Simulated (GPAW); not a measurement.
## V K-edge XANES of V (Im-3m)

Aim: the near-edge shape at the V K edge of V (Im-3m), and what the core hole does to it.

Program: GPAW 26.7.0. Level of theory: X-ray absorption from dipole matrix elements to empty bands, plane-wave PAW PBE. Results are calculated unless marked as measured.

Report form: the programs' logs are mostly left out.

## (1) Set-up

The structure is cubic, space group Im-3m (No. 229). The conventional cell has a = 3.029 Å, b = 3.029 Å, c = 3.029 Å, α = 90.00°, β = 90.00°, γ = 90.00°. Nearest to V lie 8 V at 2.62 Å.

## (2) Ground state of the crystal

A plain self-consistent run shows whether there is a gap and which moments survive; both decide the set-up of the core-hole run.

Contents of scf.py:

```python
import numpy as np
from ase import Atoms
from ase.parallel import parprint, paropen
from gpaw import GPAW, PW, FermiDirac, Mixer, MixerDif, setup_paths
from gpaw.test import gen
setup_paths.insert(0, '.')
gen('V', name='nch1s', xcname='PBE', corehole=(1, 0, 0), write_xml=True)
from gpaw.mpi import world
world.barrier()

atoms = Atoms('V',
    cell=[[-1.51435, 1.51435, 1.51435],
     [1.51435, -1.51435, 1.51435],
     [1.51435, 1.51435, -1.51435]],
    scaled_positions=[[0, 0, 0]],
    magmoms=[2.0],
    pbc=True)
atoms.calc = calc = GPAW(legacy_gpaw=True, mode=PW(430, force_complex_dtype=True), xc='PBE', setups={0: 'nch1s'},
    kpts={'size': (11, 11, 11), 'gamma': True}, occupations=FermiDirac(0.05),
    charge=0, mixer=MixerDif(0.05, 8, 50), maxiter=150,
    convergence={'density': 0.0001, 'eigenstates': 1e-6}, txt='scf.txt')
energy = atoms.get_potential_energy() + calc.get_reference_energy()
ef = calc.get_fermi_level()
out = dict(energy=energy, fermi=ef, forces=atoms.get_forces().tolist(), magmoms=atoms.get_magnetic_moments().tolist())
parprint(f'all-electron energy {energy:.4f} eV, Fermi level {ef:.4f} eV')
ev = np.array([[calc.get_eigenvalues(k, s) for k in range(len(calc.get_ibz_k_points()))] for s in range(calc.get_number_of_spins())])
out['homo'], out['lumo'], out['counts'] = ev[ev < ef].max(), ev[ev > ef].min(), sorted(set((ev < ef).sum((0, 2)).tolist()))
out['filled'] = (ev[:, 0] < ef).sum(1).tolist()
import json
with paropen('out.json', 'w') as f:
    json.dump(out, f)
```

The run is started by

```
$ OMP_NUM_THREADS=1 mpirun -n 4 gpaw python scf.py
```

Run time: 12 s. Hardware: 4 MPI ranks of Intel Xeon Platinum 8259CL at 2.50GHz (Skylake/Cascade Lake), shared host; peak memory 0.19 GiB; 46 s of CPU time.

The mesh shows no gap, so the system is treated as a metal and the core electron is put at the Fermi level (neutral cell).

## (3) Spectrum without a core hole, V atom 1

This cheap baseline ignores the attraction of the hole: it shows the absorber's empty states as they are in the ground state. The data set with a hole of occupation 0 only carries the core orbital.

The absorber has 8 V at 2.62 Å and 6 V at 3.03 Å (cube and octahedron, as in bcc, site symmetry m-3m).

Contents of xas.py:

```python
import numpy as np
from ase import Atoms
from ase.parallel import parprint, paropen
from gpaw import GPAW, PW, FermiDirac, Mixer, MixerDif, setup_paths
from gpaw.test import gen
setup_paths.insert(0, '.')
gen('V', name='nch1s', xcname='PBE', corehole=(1, 0, 0), write_xml=True)
from gpaw.mpi import world
world.barrier()

atoms = Atoms('V',
    cell=[[-1.51435, 1.51435, 1.51435],
     [1.51435, -1.51435, 1.51435],
     [1.51435, 1.51435, -1.51435]],
    scaled_positions=[[0, 0, 0]],
    magmoms=[2.0],
    pbc=True)
atoms.calc = calc = GPAW(legacy_gpaw=True, mode=PW(430, force_complex_dtype=True), xc='PBE', setups={0: 'nch1s'},
    kpts={'size': (16, 16, 16), 'gamma': True}, occupations=FermiDirac(0.1),
    charge=0, mixer=MixerDif(0.05, 8, 50), maxiter=150,
    convergence={'density': 0.0001, 'eigenstates': 1e-6}, txt='scf.txt')
energy = atoms.get_potential_energy() + calc.get_reference_energy()
ef = calc.get_fermi_level()
out = dict(energy=energy, fermi=ef, forces=atoms.get_forces().tolist(), magmoms=atoms.get_magnetic_moments().tolist())
parprint(f'all-electron energy {energy:.4f} eV, Fermi level {ef:.4f} eV')
ev = np.array([[calc.get_eigenvalues(k, s) for k in range(len(calc.get_ibz_k_points()))] for s in range(calc.get_number_of_spins())])
out['homo'], out['lumo'], out['counts'] = ev[ev < ef].max(), ev[ev > ef].min(), sorted(set((ev < ef).sum((0, 2)).tolist()))
out['filled'] = (ev[:, 0] < ef).sum(1).tolist()

from ase.units import Ha
from gpaw.xas import dipole_matrix_elements
nb = int(calc.get_number_of_electrons() / 2) + 17
top = nb
nscf = calc.fixed_density(kpts={'size': (8, 8, 8), 'gamma': True},
    convergence={'eigenstates': 1.0}, txt='nscf.txt')
nscf.diagonalize_full_hamiltonian(nbands=nb)
cell = atoms.cell.array
ops = [cell.T @ U.T @ np.linalg.inv(cell.T) for U in nscf.wfs.kd.symmetry.op_scc]
E = np.arange(-25, 34, 0.1)
fwhm = np.interp(E, [4, 25], [1.01, 3.5])
Y, X, zero, highest = 0, 0, 1e9, 1e9
for spin in range(nscf.get_number_of_spins()):
    wfs = nscf.wfs
    mine = wfs.bd.get_slice()  # this rank's bands
    A = dipole_matrix_elements(wfs.setups[0])
    eps = np.zeros((wfs.kd.nibzkpts, nb))
    d = np.zeros((3, A.shape[1], wfs.kd.nibzkpts, nb), complex)
    for kpt in wfs.kpt_u:
        if kpt.s == spin and 0 in kpt.P_ani:
            eps[kpt.k, mine] = kpt.eps_n * Ha
            d[:, :, kpt.k, mine] = (kpt.weight * wfs.nspins / 2) ** 0.5 * np.inner(A, kpt.P_ani[0])
    world.sum(eps)
    world.sum(d)
    T = np.einsum('amkn,bmkn->abkn', d, d.conj()).real
    T = sum(np.einsum('ai,ijkn,bj->abkn', R, T, R) for R in ops) / len(ops)
    empty = eps > ef
    zero, highest = min(zero, eps[empty].min()), min(highest, eps[:, top - 1].min())
    lines = [(eps, T, empty)] if spin == 0 else lines + [(eps, T, empty)]
for eps, T, empty in lines:
    f = np.einsum('aakn->akn', T).reshape(3, -1)
    x = eps.ravel() - zero
    w = np.interp(x, E, fwhm) / 2.35482
    g = np.exp(-0.5 * ((E[:, None] - x) / w) ** 2) / (w * (2 * np.pi) ** 0.5)
    Y = Y + (f * empty.ravel()) @ g.T
    X = X + (f * ~empty.ravel()) @ g.T
out.update(E=E.round(2).tolist(), xas=Y.tolist(), xes=X.tolist(), zero=zero, valid=highest - zero, nk=len(eps), nb=nb)
for i in range(0, len(E), 10):
    parprint(f'{E[i]:7.2f}', *(f'{v:10.3e}' for v in Y[:, i]))
import json
with paropen('out.json', 'w') as f:
    json.dump(out, f)
```

The run is started by

```
$ OMP_NUM_THREADS=1 mpirun -n 4 gpaw python xas.py
```

It took 16 s on 4 MPI ranks; peak memory 0.21 GiB.

The V K spectrum, V atom 1, no core hole (energy from the lowest empty level; intensity scaled to a mean of 1 over the first 20 eV):

```
E (eV)  intensity
 -2.00       0.00
 -1.25       0.00
 -0.50       0.23
  0.25       1.09
  1.00       0.55
  1.75       0.37
  2.50       0.36
  3.25       0.49
  4.00       0.41
  4.75       0.79
  5.50       0.70
  6.25       0.68
  7.00       0.81
  7.75       0.56
  8.50       0.42
  9.25       0.66
 10.00       0.92
 10.75       1.22
 11.50       1.35
 12.25       1.29
 13.00       1.28
 13.75       1.40
 14.50       1.50
 15.25       1.42
 16.00       1.28
 16.75       1.28
 17.50       1.48
 18.25       1.69
 19.00       1.68
 19.75       1.45
 20.50       1.16
 21.25       0.95
 22.00       0.85
 22.75       0.85
 23.50       0.88
 24.25       0.93
 25.00       1.02
 25.75       1.12
 26.50       1.20
 27.25       1.21
 28.00       1.16
 28.75       1.08
 29.50       1.00
 30.25       0.96
 31.00       0.94
 31.75       0.96
```

Main maxima below 30 eV (height): 0.3 eV (1.11), 7.0 eV (0.81), 11.5 eV (1.35), 14.5 eV (1.50), 18.6 eV (1.72) and 27.0 eV (1.21). A K edge sees empty p states, which here mix into the lowest empty bands, so that weight starts at the zero.

The same matrix elements for filled bands give the V K emission of V atom 1 (ground-state approximation; energy from the lowest empty level, largest value 1):

```
E (eV)  emission
-24.00      0.00
-23.25      0.00
-22.50      0.00
-21.75      0.00
-21.00      0.00
-20.25      0.00
-19.50      0.00
-18.75      0.00
-18.00      0.00
-17.25      0.00
-16.50      0.00
-15.75      0.00
-15.00      0.00
-14.25      0.00
-13.50      0.00
-12.75      0.00
-12.00      0.00
-11.25      0.00
-10.50      0.00
 -9.75      0.00
 -9.00      0.00
 -8.25      0.00
 -7.50      0.00
 -6.75      0.00
 -6.00      0.02
 -5.25      0.06
 -4.50      0.13
 -3.75      0.24
 -3.00      0.44
 -2.25      0.61
 -1.50      0.64
 -0.75      1.00
  0.00      0.53
  0.75      0.04
  1.50      0.00
  2.25      0.00
  3.00      0.00
```

Emission maxima: -0.6 eV (1.00).

## (4) Supercell without a hole, the energy reference

The photon energy needs a difference of total energies, so the cell and mesh of the coming hole run are first run without a hole.

Edit scf.py of step 2 so:

```diff
@@ -10,11 +10,25 @@
 
-atoms = Atoms('V',
-    cell=[[-1.51435, 1.51435, 1.51435],
-     [1.51435, -1.51435, 1.51435],
-     [1.51435, 1.51435, -1.51435]],
-    scaled_positions=[[0, 0, 0]],
-    magmoms=[2.0],
+atoms = Atoms('V15',
+    cell=[[-1.51435, -4.54305, -4.54305],
+     [-4.54305, 1.51435, 4.54305],
+     [1.51435, 4.54305, -4.54305]],
+    scaled_positions=[[0, 0, 0],
+     [0.26666667, 0.4, 0.46666667],
+     [0.33333333, 0, 0.33333333],
+     [0.53333333, 0.8, 0.93333333],
+     [0.4, 0.6, 0.2],
+     [0.13333333, 0.2, 0.73333333],
+     [0.2, 0.8, 0.6],
+     [0.6, 0.4, 0.8],
+     [0.46666667, 0.2, 0.06666667],
+     [0.06666667, 0.6, 0.86666667],
+     [0.66666667, 0, 0.66666667],
+     [0.73333333, 0.6, 0.53333333],
+     [0.8, 0.2, 0.4],
+     [0.86666667, 0.8, 0.26666667],
+     [0.93333333, 0.4, 0.13333333]],
+    magmoms=[2.0, 2.0, 2.0, 2.0, 2.0, 2.0, 2.0, 2.0, 2.0, 2.0, 2.0, 2.0, 2.0, 2.0, 2.0],
     pbc=True)
 atoms.calc = calc = GPAW(legacy_gpaw=True, mode=PW(430, force_complex_dtype=True), xc='PBE', setups={0: 'nch1s'},
-    kpts={'size': (11, 11, 11), 'gamma': True}, occupations=FermiDirac(0.05),
+    kpts={'size': (4, 4, 4), 'gamma': True}, occupations=FermiDirac(0.1),
     charge=0, mixer=MixerDif(0.05, 8, 50), maxiter=150,
```

The run is started by

```
$ OMP_NUM_THREADS=1 mpirun -n 4 gpaw python scf.py
```

Elapsed: 4.3 min, on 4 MPI ranks; peak memory 0.7 GiB; 17 min of CPU time.

Reference energy: -387434.952 eV with the cores included.

## (5) Spectrum with XCH, V atom 1

The holes are 6.6 Å apart. In GPAW the data set carries the hole's charge, so charge=0 means a charged cell and charge=-1 a neutral one. The excited electron is kept in the cell, where it fills the lowest empty states and screens the hole. After the field has converged, empty bands are computed with the density fixed and the dipole matrix elements are summed.

Edit xas.py of step 3 so:

```diff
@@ -6,3 +6,3 @@
 setup_paths.insert(0, '.')
-gen('V', name='nch1s', xcname='PBE', corehole=(1, 0, 0), write_xml=True)
+gen('V', name='fch1s', xcname='PBE', corehole=(1, 0, 1), write_xml=True)
 from gpaw.mpi import world
@@ -10,12 +10,26 @@
 
-atoms = Atoms('V',
-    cell=[[-1.51435, 1.51435, 1.51435],
-     [1.51435, -1.51435, 1.51435],
-     [1.51435, 1.51435, -1.51435]],
-    scaled_positions=[[0, 0, 0]],
-    magmoms=[2.0],
+atoms = Atoms('V15',
+    cell=[[-1.51435, -4.54305, -4.54305],
+     [-4.54305, 1.51435, 4.54305],
+     [1.51435, 4.54305, -4.54305]],
+    scaled_positions=[[0, 0, 0],
+     [0.26666667, 0.4, 0.46666667],
+     [0.33333333, 0, 0.33333333],
+     [0.53333333, 0.8, 0.93333333],
+     [0.4, 0.6, 0.2],
+     [0.13333333, 0.2, 0.73333333],
+     [0.2, 0.8, 0.6],
+     [0.6, 0.4, 0.8],
+     [0.46666667, 0.2, 0.06666667],
+     [0.06666667, 0.6, 0.86666667],
+     [0.66666667, 0, 0.66666667],
+     [0.73333333, 0.6, 0.53333333],
+     [0.8, 0.2, 0.4],
+     [0.86666667, 0.8, 0.26666667],
+     [0.93333333, 0.4, 0.13333333]],
+    magmoms=[2.0, 2.0, 2.0, 2.0, 2.0, 2.0, 2.0, 2.0, 2.0, 2.0, 2.0, 2.0, 2.0, 2.0, 2.0],
     pbc=True)
-atoms.calc = calc = GPAW(legacy_gpaw=True, mode=PW(430, force_complex_dtype=True), xc='PBE', setups={0: 'nch1s'},
-    kpts={'size': (16, 16, 16), 'gamma': True}, occupations=FermiDirac(0.1),
-    charge=0, mixer=MixerDif(0.05, 8, 50), maxiter=150,
+atoms.calc = calc = GPAW(legacy_gpaw=True, mode=PW(430, force_complex_dtype=True), xc='PBE', setups={0: 'fch1s'},
+    kpts={'size': (4, 4, 4), 'gamma': True}, occupations=FermiDirac(0.1),
+    charge=-1, mixer=MixerDif(0.05, 8, 50), maxiter=150,
     convergence={'density': 0.0001, 'eigenstates': 1e-6}, txt='scf.txt')
@@ -31,10 +45,9 @@
 from gpaw.xas import dipole_matrix_elements
-nb = int(calc.get_number_of_electrons() / 2) + 17
-top = nb
-nscf = calc.fixed_density(kpts={'size': (8, 8, 8), 'gamma': True},
-    convergence={'eigenstates': 1.0}, txt='nscf.txt')
-nscf.diagonalize_full_hamiltonian(nbands=nb)
+nb = int(calc.get_number_of_electrons() / 2) + 202
+top, nb = nb, nb + 8 + nb // 12
+nscf = calc.fixed_density(kpts={'size': (4, 4, 4), 'gamma': True}, nbands=nb,
+    convergence={'bands': top, 'eigenstates': 5e-3}, maxiter=60, txt='nscf.txt')
 cell = atoms.cell.array
 ops = [cell.T @ U.T @ np.linalg.inv(cell.T) for U in nscf.wfs.kd.symmetry.op_scc]
-E = np.arange(-25, 34, 0.1)
+E = np.arange(-6, 34, 0.1)
 fwhm = np.interp(E, [4, 25], [1.01, 3.5])
```

The run is started by

```
$ OMP_NUM_THREADS=1 mpirun -n 4 gpaw python xas.py
```

Wall time 11 min (4 MPI ranks); peak memory 1.1 GiB.

The V K spectrum, V atom 1, excited-electron core hole (neutral cell) (energy from the lowest empty level; intensity scaled to a mean of 1 over the first 20 eV):

```
E (eV)  intensity
  -2.0       0.00
  -1.0       0.01
   0.0       0.51
   1.0       0.57
   2.0       0.32
   3.0       0.42
   4.0       0.52
   5.0       0.69
   6.0       0.77
   7.0       0.68
   8.0       0.54
   9.0       0.57
  10.0       1.07
  11.0       1.27
  12.0       1.39
  13.0       1.40
  14.0       1.43
  15.0       1.40
  16.0       1.35
  17.0       1.42
  18.0       1.58
  19.0       1.56
  20.0       1.30
  21.0       0.99
  22.0       0.82
  23.0       0.81
  24.0       0.90
  25.0       1.02
  26.0       1.13
  27.0       1.19
  28.0       1.14
  29.0       1.03
  30.0       0.92
  31.0       0.89
  32.0       0.96
```

Main maxima below 30 eV (height): 0.5 eV (0.80), 5.7 eV (0.78), 14.2 eV (1.43), 18.5 eV (1.60) and 27.1 eV (1.19). A K edge sees empty p states. The weak features of the first eV are p character mixed into the empty d bands; the main 4p edge lies above them.

The total-energy difference is 5459.57 eV.

## (6) Spectrum with HCH, V atom 1

The holes are 6.6 Å apart. The data set carries half a charge, which charge=0 leaves uncompensated but for the background. Half a hole is Slater's transition state, a compromise that weakens the attraction. After the field has converged, empty bands are computed with the density fixed and the dipole matrix elements are summed.

Changed against the first core-hole run: core hole from full to half.

Edit xas.py of step 5 so:

```diff
@@ -6,3 +6,3 @@
 setup_paths.insert(0, '.')
-gen('V', name='fch1s', xcname='PBE', corehole=(1, 0, 1), write_xml=True)
+gen('V', name='hch1s', xcname='PBE', corehole=(1, 0, 0.5), write_xml=True)
 from gpaw.mpi import world
@@ -31,5 +31,5 @@
     pbc=True)
-atoms.calc = calc = GPAW(legacy_gpaw=True, mode=PW(430, force_complex_dtype=True), xc='PBE', setups={0: 'fch1s'},
+atoms.calc = calc = GPAW(legacy_gpaw=True, mode=PW(430, force_complex_dtype=True), xc='PBE', setups={0: 'hch1s'},
     kpts={'size': (4, 4, 4), 'gamma': True}, occupations=FermiDirac(0.1),
-    charge=-1, mixer=MixerDif(0.05, 8, 50), maxiter=150,
+    charge=0, mixer=MixerDif(0.05, 8, 50), maxiter=150,
     convergence={'density': 0.0001, 'eigenstates': 1e-6}, txt='scf.txt')
```

It took 9.3 min on 4 MPI ranks; peak memory 1.1 GiB.

```
E (eV)  first run  this run
  -2.0       0.00      0.00
  -1.0       0.01      0.01
   0.0       0.51      0.48
   1.0       0.57      0.62
   2.0       0.32      0.34
   3.0       0.42      0.42
   4.0       0.52      0.52
   5.0       0.69      0.69
   6.0       0.77      0.78
   7.0       0.68      0.68
   8.0       0.54      0.55
   9.0       0.57      0.54
  10.0       1.07      1.02
  11.0       1.27      1.24
  12.0       1.39      1.37
  13.0       1.40      1.39
  14.0       1.43      1.42
  15.0       1.40      1.40
  16.0       1.35      1.35
  17.0       1.42      1.42
  18.0       1.58      1.59
  19.0       1.56      1.60
  20.0       1.30      1.36
  21.0       0.99      1.04
  22.0       0.82      0.85
  23.0       0.81      0.83
  24.0       0.90      0.91
  25.0       1.02      1.02
  26.0       1.13      1.15
  27.0       1.19      1.21
  28.0       1.14      1.18
  29.0       1.03      1.07
  30.0       0.92      0.95
  31.0       0.89      0.91
  32.0       0.96      0.98
```

Against the first run the r.m.s. difference is 2 %. The highest intensity below 24 eV goes from 18.5 eV (1.60) to 18.6 eV (1.63).

## (7) With and without the hole

Both curves are counted from their own zero, so only the shift of weight within the empty states shows.

```
E (eV)  no hole   XCH
  -2.0     0.00  0.00
  -1.0     0.02  0.01
   0.0     0.88  0.51
   1.0     0.55  0.57
   2.0     0.34  0.32
   3.0     0.48  0.42
   4.0     0.41  0.52
   5.0     0.79  0.69
   6.0     0.67  0.77
   7.0     0.81  0.68
   8.0     0.45  0.54
   9.0     0.57  0.57
  10.0     0.92  1.07
  11.0     1.29  1.27
  12.0     1.32  1.39
  13.0     1.28  1.40
  14.0     1.45  1.43
  15.0     1.46  1.40
  16.0     1.28  1.35
  17.0     1.33  1.42
  18.0     1.63  1.58
  19.0     1.68  1.56
  20.0     1.36  1.30
  21.0     1.01  0.99
  22.0     0.85  0.82
  23.0     0.86  0.81
  24.0     0.91  0.90
  25.0     1.02  1.02
  26.0     1.15  1.13
  27.0     1.21  1.19
  28.0     1.16  1.14
  29.0     1.05  1.03
  30.0     0.97  0.92
  31.0     0.94  0.89
  32.0     0.98  0.96
```

With each curve scaled to its own mean, the area from −2 to 6 eV with the hole is 3.5 against 3.8, and the centre of weight from −1 to 20 eV moves by +0.2 eV (first and strongest maxima below 20 eV: 0.3 eV (1.11), 7.0 eV (0.81), 11.5 eV (1.35), 14.5 eV (1.50) and 18.6 eV (1.72) without the hole, 0.5 eV (0.80), 5.7 eV (0.78), 14.2 eV (1.43) and 18.5 eV (1.60) with it): the near-edge weight falls against the higher-lying part.

## (8) What came out

| Quantity | Value |
| --- | --- |
| absorber and edge | V K, atom 1 of the ground-state input (counted from 1) |
| surroundings | 8 V at 2.62 Å and 6 V at 3.03 Å (cube and octahedron, as in bcc, site symmetry m-3m) |
| highest intensity below 24 eV | 18.5 eV above the zero, height 1.60 |
| photon energy of the zero (spin-polarised hole, raw) | 5459.6 eV (uncertain by a few eV) |

The V K edge of atom 1, with 8 V at 2.62 Å and 6 V at 3.03 Å (cube and octahedron, as in bcc, site symmetry m-3m), has its highest intensity of the first 24 eV at 18.5 eV above the zero, near 5478 eV in photon energy (uncertain by a few eV), 1.6 times the mean level of the first 20 eV (Gaussian full width 1.01 eV up to 4 eV, rising linearly to 3.5 eV at 25 eV). With each curve scaled to its own mean, the area from −2 to 6 eV with the hole is 3.5 against 3.8, and the centre of weight from −1 to 20 eV moves by +0.2 eV (first and strongest maxima below 20 eV: 0.3 eV (1.11), 7.0 eV (0.81), 11.5 eV (1.35), 14.5 eV (1.50) and 18.6 eV (1.72) without the hole, 0.5 eV (0.80), 5.7 eV (0.78), 14.2 eV (1.43) and 18.5 eV (1.60) with it): the near-edge weight falls against the higher-lying part. Changing the core hole from full to half alters the shape by 2 % r.m.s., so the result is insensitive to this choice. The strongest dipole feature below the main edge lies at 0.5 eV (height 0.80); the site has an inversion centre, so it comes from p states mixed with the neighbours' empty states, not from local p–d mixing. The hole lies in one spin channel, while the script sums the empty states of both and takes the lower zero; where the two channels are split, this blurs and shifts the curve. Quadrupole 1s→3d transitions, which feed the pre-edge, are not in the dipole spectrum. The starting moments shrank to 0.00 μB or less, so this is hardly a magnetic state. The mesh is coarse (0.33 Å⁻¹ between points), so small maxima may be mesh ripples. Lifetime broadening is put in by hand, and intensities beyond about 20 eV depend on it and on the partial waves. The structure is a published determination, not relaxed.

[Logs are printed without paths, hosts, clocks, repeated set-up lines and the standing remarks that a program may print on its own settings, such as how far it seeks lower states.]

[Hosts, paths, dates, database ids (printed as entryN), source tags and the programs' standing remarks are cut or masked in the printed files.]

[Lists of maxima count a maximum above −3 eV only where it reaches 4 % of the highest in the window and stands out from its surroundings by 2 % of it (1.5 % where it reaches 55 %); shoulders and weaker maxima are passed over, and of the rest the first, up to two pre-edge ones and the few strongest are named.]
